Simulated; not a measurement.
**Collinear magnetic orders of AlCr2**

Aim: find out whether AlCr2 carries moments, and which collinear order costs least.

Main program and level: unnamed code; PBE; plane-wave spin-polarised DFT, collinear, default PAW files, self-consistent single point.

This is a report of a sequence of runs, with most program output left out.

### 1. The starting structure

The structure is tetragonal, space group I4/mmm (No. 139). The conventional cell has a = 2.931 Å, b = 2.931 Å, c = 8.626 Å, α = 90.00°, β = 90.00°, γ = 90.00°. Nearest to Al lie 10 Cr at 2.61 to 2.72 Å. Nearest to Cr lie 4 Cr at 2.36 Å and 5 Al at 2.61 to 2.72 Å. Farther neighbours are not listed.

### 2. Start 1: ferro ++

A self-consistent run from these starting moments shows which magnetic state they lead to.

All moments start parallel, the simplest order.

input.yaml reads:

```yaml
crystal:
  lattice:
    - [-1.465389668, 1.465389668, 4.3128422586]
    - [1.465389668, -1.465389668, 4.3128422586]
    - [1.465389668, 1.465389668, -4.3128422586]
  atoms:
    - { symbol: Al, position: [0.0, 0.0, 0.0] }
    - { symbol: Cr, position: [0.31549273, 0.31549273, 0.0], spin: 2.5 }
    - { symbol: Cr, position: [0.68450727, 0.68450727, 0.0], spin: 2.5 }
magnetization:
  spin_polarized: true
kpoints:
  mp_grid: { grid: [16, 16, 16] }
hamiltonian:
  xc: pbe
scf:
  occupations: { method: fermi_dirac, width: 0.1 }
  lower_state_search: "off"
checkpoint:
  write: ground.run
  compress: false
  write_wavefunctions: false
  write_every: 100000
```

The run is started by

```console
> dft run input.yaml --threads 2 --pin off --max-ram 5120MiB --backend cpu --events-out ev --progress --plain --runs-dir out
```

Elapsed: 50 s, on 2 threads of Arm Neoverse N1, shared host; peak memory 0.6 GiB.

The site moment vanishes on all atoms.

The run ends non-magnetic by the rule used here (no moment over 0.15 μB; the largest is 0.000).

### 3. Order 2, typed as antiferro +−

Now an order with opposed moments, at the same cutoff and smearing.

input.yaml, as its differences from that of step 2:

```diff
@@ -8,3 +8,3 @@
     - { symbol: Cr, position: [0.31549273, 0.31549273, 0.0], spin: 2.5 }
-    - { symbol: Cr, position: [0.68450727, 0.68450727, 0.0], spin: 2.5 }
+    - { symbol: Cr, position: [0.68450727, 0.68450727, 0.0], spin: -2.5 }
 magnetization:
```

Elapsed: 2.1 min, on 2 threads; peak memory 0.74 GiB; 4.1 min of CPU time.

The site moment vanishes on all atoms.

The run ends non-magnetic by the rule used here (no moment over 0.15 μB; the largest is 0.000).

### 4. Start 3: antiferro q=(0,0,1/2) +−−+

Wavevectors q are in fractions of the reciprocal vectors of the first cell as typed.

This order needs a doubled cell of 6 atoms.

input.yaml, the sections that differ from step 3:

```yaml
crystal:
  lattice:
    - [-1.465389668, 1.465389668, 4.3128422586]
    - [1.465389668, -1.465389668, 4.3128422586]
    - [2.930779336, 2.930779336, -8.6256845172]
  atoms:
    - { symbol: Al, position: [0.0, 0.0, 0.0] }
    - { symbol: Al, position: [0.0, 0.0, 0.5] }
    - { symbol: Cr, position: [0.31549273, 0.31549273, 0.0], spin: 2.5 }
    - { symbol: Cr, position: [0.31549273, 0.31549273, 0.5], spin: -2.5 }
    - { symbol: Cr, position: [0.68450727, 0.68450727, 0.0], spin: -2.5 }
    - { symbol: Cr, position: [0.68450727, 0.68450727, 0.5], spin: 2.5 }
kpoints:
  mp_grid: { grid: [16, 16, 8] }
# magnetization, hamiltonian, scf, checkpoint: as in step 3
```

Run time: 2.5 min. Hardware: 2 threads; peak memory 1.3 GiB.

The site moment vanishes on all atoms.

The run ends non-magnetic by the rule used here (no moment over 0.15 μB; the largest is 0.000).

### 5. Start 4: antiferro q=(0,1/2,0) +−+−

The cell is doubled to 6 atoms to hold this order.

This run holds the same structure in another cell (b 4.785 → 9.570 Å, c 9.570 → 4.785 Å).

input.yaml, the sections that differ from step 4:

```yaml
crystal:
  lattice:
    - [-1.465389668, 1.465389668, 4.3128422586]
    - [2.930779336, -2.930779336, 8.6256845172]
    - [1.465389668, 1.465389668, -4.3128422586]
  atoms:
    - { symbol: Al, position: [0.0, 0.0, 0.0] }
    - { symbol: Al, position: [0.0, 0.5, 0.0] }
    - { symbol: Cr, position: [0.31549273, 0.157746365, 0.0], spin: 2.5 }
    - { symbol: Cr, position: [0.31549273, 0.657746365, 0.0], spin: -2.5 }
    - { symbol: Cr, position: [0.68450727, 0.342253635, 0.0], spin: 2.5 }
    - { symbol: Cr, position: [0.68450727, 0.842253635, 0.0], spin: -2.5 }
kpoints:
  mp_grid: { grid: [16, 8, 16] }
# magnetization, hamiltonian, scf, checkpoint: as in step 4
```

Elapsed: 3.7 min, on 2 threads; peak memory 1.9 GiB; 7.3 min of CPU time.

The run ends non-magnetic by the rule used here (no moment over 0.15 μB; the largest is 0.000).

### 6. Outcome

```json
{
 "lowest state found": "non-magnetic",
 "starts that kept a moment": "0 of 4"
}
```

None of the 4 starts keeps a moment, so these runs find no magnetism at this level; orders in larger cells may still exist. The runs' energies spread over 0.015 meV an atom.

To bear in mind: Only free energies at a smearing of 0.1 eV are compared; with states at the Fermi level the differences shift at zero width. Only 1 distinct end states were reached, which is no proof of the ground state: further patterns and wavevectors are not in the ranking. The cell is a computed entry of a database, at its computed volume; whether it is the phase that this substance takes at low temperature was not checked, so the results belong to this structure alone. The program's own search for lower states was off in the run that this rests on.

[Logs and program files are shortened in this print: banners, set-up blocks, solver, clock and traceback lines can be left out without a mark of their own.]

[Logs are printed without paths, hosts, clocks, repeated set-up lines and the standing remarks that a program may print on its own settings, such as how far it seeks lower states.]

[Hosts, paths, dates, database ids (printed as entryN), source tags and the programs' standing remarks are cut or masked in the printed files.]

[Where a cell is said to come from a database of computed structures, the database is the Materials Project.]
